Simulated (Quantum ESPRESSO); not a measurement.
# The (001) face of ScSi2 (slab Sc3Si4): surface electronic structure

Wanted: the bands by layer, the work function or ionisation potential, and valence spectra of the (001) face of ScSi2 (slab Sc3Si4).

Program: Quantum ESPRESSO 7.5. Level of theory: DFT, PBE, plane waves, ultrasoft GBRV pseudopotentials, scalar-relativistic. Results are calculated unless marked as measured.

## Step 1: The structure

Symmetry: P6/mmm, No. 191, hexagonal system. Conventional cell: a = 3.660 Å, b = 3.660 Å, c = 3.870 Å, α = 90.00°, β = 90.00°, γ = 120.00°. Sc has 12 Si at 2.87 Å nearest. Si has 3 Si at 2.11 Å and 6 Sc at 2.87 Å nearest. Farther neighbours are not listed.

## Step 2: The crystal that the slab is cut from

The crystal itself, as given and without relaxation, is the reference for what the surface changes.

The input, scf.in:

```
&control
  calculation = 'scf'
  prefix = 'pes'
  outdir = './tmp'
  pseudo_dir = './pp'
  tprnfor = .true.
  tstress = .true.
/
&system
  ibrav = 0
  nat = 3
  ntyp = 2
  ecutwfc = 40.0
  ecutrho = 200.0
  occupations = 'smearing'
  nbnd = 14
  smearing = 'fd'
  degauss = 0.00367
/
&electrons
  conv_thr = 3e-09
  mixing_beta = 0.5
  electron_maxstep = 120
/
ATOMIC_SPECIES
Sc 44.9559 sc_pbe_v1.uspp.F.UPF
Si 28.0850 si_pbe_v1.uspp.F.UPF
CELL_PARAMETERS angstrom
 3.660000000 0.000000000 0.000000000
 -1.830000000 3.169652978 0.000000000
 0.000000000 0.000000000 3.870000000
ATOMIC_POSITIONS crystal
Sc 0.000000000 0.000000000 0.000000000
Si 0.666666667 0.333333333 0.500000000
Si 0.333333333 0.666666667 0.500000000
K_POINTS automatic
6 6 6 0 0 0
```

Started as:

```
$ OMP_NUM_THREADS=1 mpirun -n 8 pw.x -nk 8 -in scf.in > scf.out
```

What it wrote:

```text
Program PWSCF v.7.5 starts

     This program is part of the open-source Quantum ESPRESSO suite
     for quantum simulation of materials; please cite
         "P. Giannozzi et al., J. Phys.:Condens. Matter 21 395502 (2009);
         "P. Giannozzi et al., J. Phys.:Condens. Matter 29 465901 (2017);
         "P. Giannozzi et al., J. Chem. Phys. 152 154105 (2020);
          URL
     in publications or presentations arising from this work. More details at

     Parallel version (MPI & OpenMP), running on       8 processor cores
     Number of MPI processes:                 8
     Threads/MPI process:                     1

     MPI processes distributed on     1 nodes
     29955 MiB available memory on the printing compute node when the environment starts

     Current dimensions of program PWSCF are:
     Max number of different atomic species (ntypx) = 10
     Max number of k-points (npk) =  40000
     Max angular momentum in pseudopotentials (lmaxx) =  4
     Message from routine setup:
     using ibrav=0 with symmetry is DISCOURAGED, use correct ibrav instead

     K-points division:     npool     =       8
     Subspace diagonalization in iterative solution of the eigenvalue problem:
     a serial algorithm will be used

     G-vector sticks info
     --------------------
     sticks:   dense  smooth     PW     G-vecs:    dense   smooth      PW
     Sum         661     517    163                14577    10385    1823

     Using Slab Decomposition

     bravais-lattice index     =            0
     lattice parameter (alat)  =       6.9164  a.u.
     unit-cell volume          =     302.9705 (a.u.)^3
     number of atoms/cell      =            3
     number of atomic types    =            2
     number of electrons       =        19.00
     number of Kohn-Sham states=           14
     kinetic-energy cutoff     =      40.0000  Ry
     charge density cutoff     =     200.0000  Ry
     scf convergence threshold =      3.0E-09
     mixing beta               =       0.5000
     number of iterations used =            8  plain     mixing
     Exchange-correlation= SLA  PW   PBE  PBE
                           (   1   4   3   4   0   0   0)

     celldm(1)=   6.916398  celldm(2)=   0.000000  celldm(3)=   0.000000
     celldm(4)=   0.000000  celldm(5)=   0.000000  celldm(6)=   0.000000

     crystal axes: (cart. coord. in units of alat)
               a(1) = (   1.000000   0.000000   0.000000 )
               a(2) = (  -0.500000   0.866025   0.000000 )
               a(3) = (   0.000000   0.000000   1.057377 )

     reciprocal axes: (cart. coord. in units 2 pi/alat)
               b(1) = (  1.000000  0.577350 -0.000000 )
               b(2) = (  0.000000  1.154701  0.000000 )
               b(3) = (  0.000000 -0.000000  0.945736 )

     PseudoPot. # 1 for Sc read from file:
     ./pp/sc_pbe_v1.uspp.F.UPF
     Pseudo is Ultrasoft + core correction, Zval = 11.0
     Generated by new atomic code, or converted to UPF format
     Using radial grid of  849 points,  6 beta functions with:
                l(1) =   0
                l(2) =   0
                l(3) =   1
                l(4) =   1
                l(5) =   2
                l(6) =   2
     Q(r) pseudized with  6 coefficients,  rinner =    1.200   1.200   1.200
                                                       1.200   1.200

     PseudoPot. # 2 for Si read from file:
     ./pp/si_pbe_v1.uspp.F.UPF
     Pseudo is Ultrasoft + core correction, Zval =  4.0
     Generated by new atomic code, or converted to UPF format
     Using radial grid of  899 points,  6 beta functions with:
                l(1) =   0
                l(2) =   0
                l(3) =   1
                l(4) =   1
                l(5) =   2
                l(6) =   2
     Q(r) pseudized with  8 coefficients,  rinner =    0.900   0.900   0.900
                                                       0.900   0.900

     atomic species   valence    mass     pseudopotential
     Sc               11.00    44.95590     Sc( 1.00)
     Si                4.00    28.08500     Si( 1.00)

     24 Sym. Ops., with inversion, found

   Cartesian axes

     site n.     atom                  positions (alat units)
         1        Sc     tau(   1) = (   0.0000000   0.0000000   0.0000000  )
         2        Si     tau(   2) = (   0.5000000   0.2886751   0.5286885  )
         3        Si     tau(   3) = (  -0.0000000   0.5773503   0.5286885  )

     number of k points=    28  Fermi-Dirac smearing, width (Ry)=  0.0037
                       cart. coord. in units 2pi/alat
        k(    1) = (   0.0000000   0.0000000   0.0000000), wk =   0.0092593
        k(    2) = (   0.0000000   0.0000000   0.1576227), wk =   0.0185185
        k(    3) = (   0.0000000   0.0000000   0.3152455), wk =   0.0185185
        k(    4) = (   0.0000000   0.0000000  -0.4728682), wk =   0.0092593
        k(    5) = (   0.0000000   0.1924501   0.0000000), wk =   0.0555556
        k(    6) = (   0.0000000   0.1924501   0.1576227), wk =   0.1111111
        k(    7) = (   0.0000000   0.1924501   0.3152455), wk =   0.1111111
        k(    8) = (   0.0000000   0.1924501  -0.4728682), wk =   0.0555556
        k(    9) = (   0.0000000   0.3849002   0.0000000), wk =   0.0555556
        k(   10) = (   0.0000000   0.3849002   0.1576227), wk =   0.1111111
        k(   11) = (   0.0000000   0.3849002   0.3152455), wk =   0.1111111
        k(   12) = (   0.0000000   0.3849002  -0.4728682), wk =   0.0555556
        k(   13) = (   0.0000000  -0.5773503   0.0000000), wk =   0.0277778
        k(   14) = (   0.0000000  -0.5773503   0.1576227), wk =   0.0555556
        k(   15) = (   0.0000000  -0.5773503   0.3152455), wk =   0.0555556
        k(   16) = (   0.0000000  -0.5773503  -0.4728682), wk =   0.0277778
[...]
k(   21) = (   0.1666667   0.4811252   0.0000000), wk =   0.1111111
        k(   22) = (   0.1666667   0.4811252   0.1576227), wk =   0.2222222
        k(   23) = (   0.1666667   0.4811252   0.3152455), wk =   0.2222222
        k(   24) = (   0.1666667   0.4811252  -0.4728682), wk =   0.1111111
        k(   25) = (   0.3333333   0.5773503   0.0000000), wk =   0.0185185
        k(   26) = (   0.3333333   0.5773503   0.1576227), wk =   0.0370370
        k(   27) = (   0.3333333   0.5773503   0.3152455), wk =   0.0370370
        k(   28) = (   0.3333333   0.5773503  -0.4728682), wk =   0.0185185

     Dense  grid:    14577 G-vectors     FFT dimensions: (  32,  32,  36)

     Smooth grid:    10385 G-vectors     FFT dimensions: (  27,  27,  30)

     Estimated max dynamical RAM per process >      19.41 MB

[...]
total energy              =    -113.53850300 Ry
     estimated scf accuracy    <       0.00008958 Ry

     iteration #  5     ecut=    40.00 Ry     beta= 0.50
     Davidson diagonalization with overlap
     ethr =  4.71E-07,  avg # of iterations =  5.1

     total cpu time spent up to now is        1.2 secs

     total energy              =    -113.53854718 Ry
     estimated scf accuracy    <       0.00002774 Ry

     iteration #  6     ecut=    40.00 Ry     beta= 0.50
     Davidson diagonalization with overlap
     ethr =  1.46E-07,  avg # of iterations =  3.2

     total cpu time spent up to now is        1.4 secs

     total energy              =    -113.53855330 Ry
     estimated scf accuracy    <       0.00000013 Ry

     iteration #  7     ecut=    40.00 Ry     beta= 0.50
     Davidson diagonalization with overlap
     ethr =  6.90E-10,  avg # of iterations =  7.1

     total cpu time spent up to now is        1.6 secs

     total energy              =    -113.53855394 Ry
     estimated scf accuracy    <       0.00000022 Ry

     iteration #  8     ecut=    40.00 Ry     beta= 0.50
     Davidson diagonalization with overlap
     ethr =  6.90E-10,  avg # of iterations =  3.7

     total cpu time spent up to now is        1.7 secs

     End of self-consistent calculation

          k = 0.0000 0.0000 0.0000 (  1269 PWs)   bands (ev):

   -37.0038 -15.6999 -15.6343 -15.6343  -1.2650   9.0300   9.1355   9.1355
    10.5287  13.6806  13.6806  13.7669  14.2440  14.2440

          k = 0.0000 0.0000 0.1576 (  1257 PWs)   bands (ev):

   -37.0030 -15.7184 -15.6329 -15.6329  -1.0755   7.5562   9.2996   9.2996
    11.9311  12.5999  12.5999  13.9940  14.6274  14.6274

          k = 0.0000 0.0000 0.3152 (  1287 PWs)   bands (ev):

   -37.0015 -15.7552 -15.6303 -15.6303  -0.6381   5.9399   9.7120   9.7120
    11.7732  11.7732  13.4999  13.4999  13.5155  14.6280

          k = 0.0000 0.0000-0.4729 (  1310 PWs)   bands (ev):

   -37.0007 -15.7736 -15.6290 -15.6290  -0.3764   5.2673   9.9960   9.9960
    11.4900  11.4900  12.9223  12.9223  14.3136  15.2168

          k = 0.0000 0.1925 0.0000 (  1288 PWs)   bands (ev):

   -37.0011 -15.6947 -15.6666 -15.6417  -0.8637   7.3912   8.8041   9.0780
    10.6204  12.8992  13.9923  14.0110  14.2730  15.3013

          k = 0.0000 0.1925 0.1576 (  1291 PWs)   bands (ev):

   -37.0004 -15.7125 -15.6646 -15.6403  -0.6918   7.4818   7.8417   8.8460
    11.2281  13.0111  13.1834  14.5256  14.8560  15.0263

          k = 0.0000 0.1925 0.3152 (  1281 PWs)   bands (ev):

   -36.9989 -15.7473 -15.6608 -15.6374  -0.3003   6.3198   7.7567   8.9131
    11.5258  12.6988  12.8730  14.1242  14.1521  16.1737

          k = 0.0000 0.1925-0.4729 (  1284 PWs)   bands (ev):

   -36.9981 -15.7646 -15.6589 -15.6360  -0.0707   5.7024   7.8912   8.9357
    11.8665  12.0739  13.0386  13.2692  14.4415  16.8005

          k = 0.0000 0.3849 0.0000 (  1310 PWs)   bands (ev):

   -36.9958 -15.7302 -15.6844 -15.6563   0.2883   4.7239   8.2891   9.2448
    10.1895  13.4889  13.5646  13.6357  14.6770  15.0143

          k = 0.0000 0.3849 0.1576 (  1292 PWs)   bands (ev):

   -36.9951 -15.7274 -15.6998 -15.6547   0.4088   4.8221   8.2070   8.5165
    10.3611  12.6767  13.5663  14.2535  15.0372  15.5527

          k = 0.0000 0.3849 0.3152 (  1295 PWs)   bands (ev):

   -36.9937 -15.7318 -15.7208 -15.6516   0.6691   5.0679   7.4078   8.0473
    10.4013  12.0947  13.8471  14.9712  15.3345  15.4378

          k = 0.0000 0.3849-0.4729 (  1292 PWs)   bands (ev):

   -36.9930 -15.7468 -15.7184 -15.6500   0.8111   5.2422   6.8907   7.9699
    10.2184  12.2210  14.2365  14.6463  15.0391  16.2164

          k = 0.0000-0.5774 0.0000 (  1298 PWs)   bands (ev):

   -36.9932 -15.7614 -15.6791 -15.6636   1.6606   2.8048   8.0772   9.3805
     9.8535  13.0807  13.3780  14.8623  15.0533  15.6680

          k = 0.0000-0.5774 0.1576 (  1300 PWs)   bands (ev):

   -36.9925 -15.7580 -15.6940 -15.6619   1.6709   2.9968   7.9567   9.0566
     9.9454  11.8609  13.7400  15.1022  15.5221  15.6053

          k = 0.0000-0.5774 0.3152 (  1288 PWs)   bands (ev):

   -36.9911 -15.7512 -15.7233 -15.6587   1.6916   3.4453   7.7373   8.5220
     9.3378  11.6710  14.7042  15.2045  15.3992  15.7172

          k = 0.0000-0.5774-0.4729 (  1304 PWs)   bands (ev):

   -36.9904 -15.7478 -15.7380 -15.6571   1.7021   3.7188   7.6364   8.2928
     8.7693  12.2644  14.5977  15.2581  15.7346  15.8317

          k = 0.1667 0.2887 0.0000 (  1305 PWs)   bands (ev):

[...]
k = 0.1667 0.2887 0.1576 (  1294 PWs)   bands (ev):

[...]
k = 0.1667 0.2887 0.3152 (  1295 PWs)   bands (ev):

[...]
k = 0.1667 0.2887-0.4729 (  1292 PWs)   bands (ev):

[...]
k = 0.1667 0.4811 0.0000 (  1298 PWs)   bands (ev):

   -36.9932 -15.7450 -15.6802 -15.6792   1.3419   3.6395   6.4848   9.5471
[...]
k = 0.1667 0.4811 0.1576 (  1304 PWs)   bands (ev):

   -36.9925 -15.7420 -15.6939 -15.6783   1.4128   3.7349   6.5610   9.0624
[...]
k = 0.1667 0.4811 0.3152 (  1297 PWs)   bands (ev):

   -36.9911 -15.7358 -15.7232 -15.6745   1.5552   3.9555   6.7337   8.2670
[...]
k = 0.1667 0.4811-0.4729 (  1296 PWs)   bands (ev):

   -36.9904 -15.7380 -15.7326 -15.6725   1.6266   4.0853   6.8509   7.8801
     9.4431  13.6857  14.3244  14.9070  15.6341  15.7044

          k = 0.3333 0.5774 0.0000 (  1281 PWs)   bands (ev):

   -36.9918 -15.7223 -15.7223 -15.6765   2.7032   2.7032   5.1772  10.3859
    10.3859  13.3636  13.3636  13.8933  17.0246  17.7240

          k = 0.3333 0.5774 0.1576 (  1296 PWs)   bands (ev):

   -36.9912 -15.7197 -15.7197 -15.6909   2.7364   2.7364   5.3868   9.8686
     9.8686  14.0316  14.0316  14.1141  15.7584  16.6472

          k = 0.3333 0.5774 0.3152 (  1296 PWs)   bands (ev):

   -36.9898 -15.7194 -15.7144 -15.7144   2.8054   2.8054   5.8582   9.1473
     9.1473  14.1591  14.7025  15.0409  15.0409  15.8192

          k = 0.3333 0.5774-0.4729 (  1278 PWs)   bands (ev):

   -36.9891 -15.7335 -15.7117 -15.7117   2.8415   2.8415   6.1299   8.8600
     8.8600  13.4832  15.1666  15.2639  15.2639  15.7699

     the Fermi energy is    12.7181 ev

!    total energy              =    -113.53855398 Ry
     estimated scf accuracy    <          1.4E-09 Ry
     smearing contrib. (-TS)   =      -0.00104367 Ry
     internal energy E=F+TS    =    -113.53751031 Ry

     The total energy is F=E-TS. E is the sum of the following terms:
     one-electron contribution =     -28.06090308 Ry
     hartree contribution      =      22.44154023 Ry
     xc contribution           =     -22.51235246 Ry
     ewald contribution        =     -85.40579499 Ry

     convergence has been achieved in   8 iterations

     Forces acting on atoms (cartesian axes, Ry/au):

     atom    1 type  1   force =     0.00000000    0.00000000    0.00000000
     atom    2 type  2   force =     0.00000000    0.00000000    0.00000000
     atom    3 type  2   force =     0.00000000    0.00000000    0.00000000

     Total force =     0.000000     Total SCF correction =     0.000000

     Computing stress (Cartesian axis) and pressure

          total   stress  (Ry/bohr**3)                   (kbar)     P=      248.81
   0.00250150   0.00000000  -0.00000000          367.98        0.00       -0.00
   0.00000000   0.00250150   0.00000000            0.00      367.98        0.00
   0.00000000   0.00000000   0.00007107            0.00        0.00       10.46

     XML data file, charge density, pseudopotentials, collected wavefunctions

     Called by init_run:

     Called by electrons:

     Called by c_bands:

     Called by *egterg:

     Called by h_psi:
                                        0.00s GPU  (     185 calls)

     General routines

     Parallel routines

=------------------------------------------------------------------------------=
   JOB DONE.
=------------------------------------------------------------------------------=
```

Elapsed: 2.4 s, on 8 MPI ranks of Arm Neoverse V2, shared host.

Numbers from this step:

```yaml
free_energy: -1544.7707 eV
fermi_energy: 12.72 eV
pressure: 24.88 GPa
```

At this lattice the functional leaves a pressure of 24.9 GPa, which widens the bands against the functional's own equilibrium.

The run ends at a pressure of 24.88 GPa.

[end of part 1 of 7]

[Logs are printed without paths, hosts, clocks, repeated set-up lines and the standing remarks that a program may print on its own settings, such as how far it seeks lower states.]

[Hosts, paths, dates, database ids (printed as entryN), source tags and the programs' standing remarks are cut or masked in the printed files.]

[Maps of the electrostatic potential energy from the unnamed code leave out the sawtooth potential of an applied field or a dipole correction, so their vacuum need not be flat; work functions include it.]
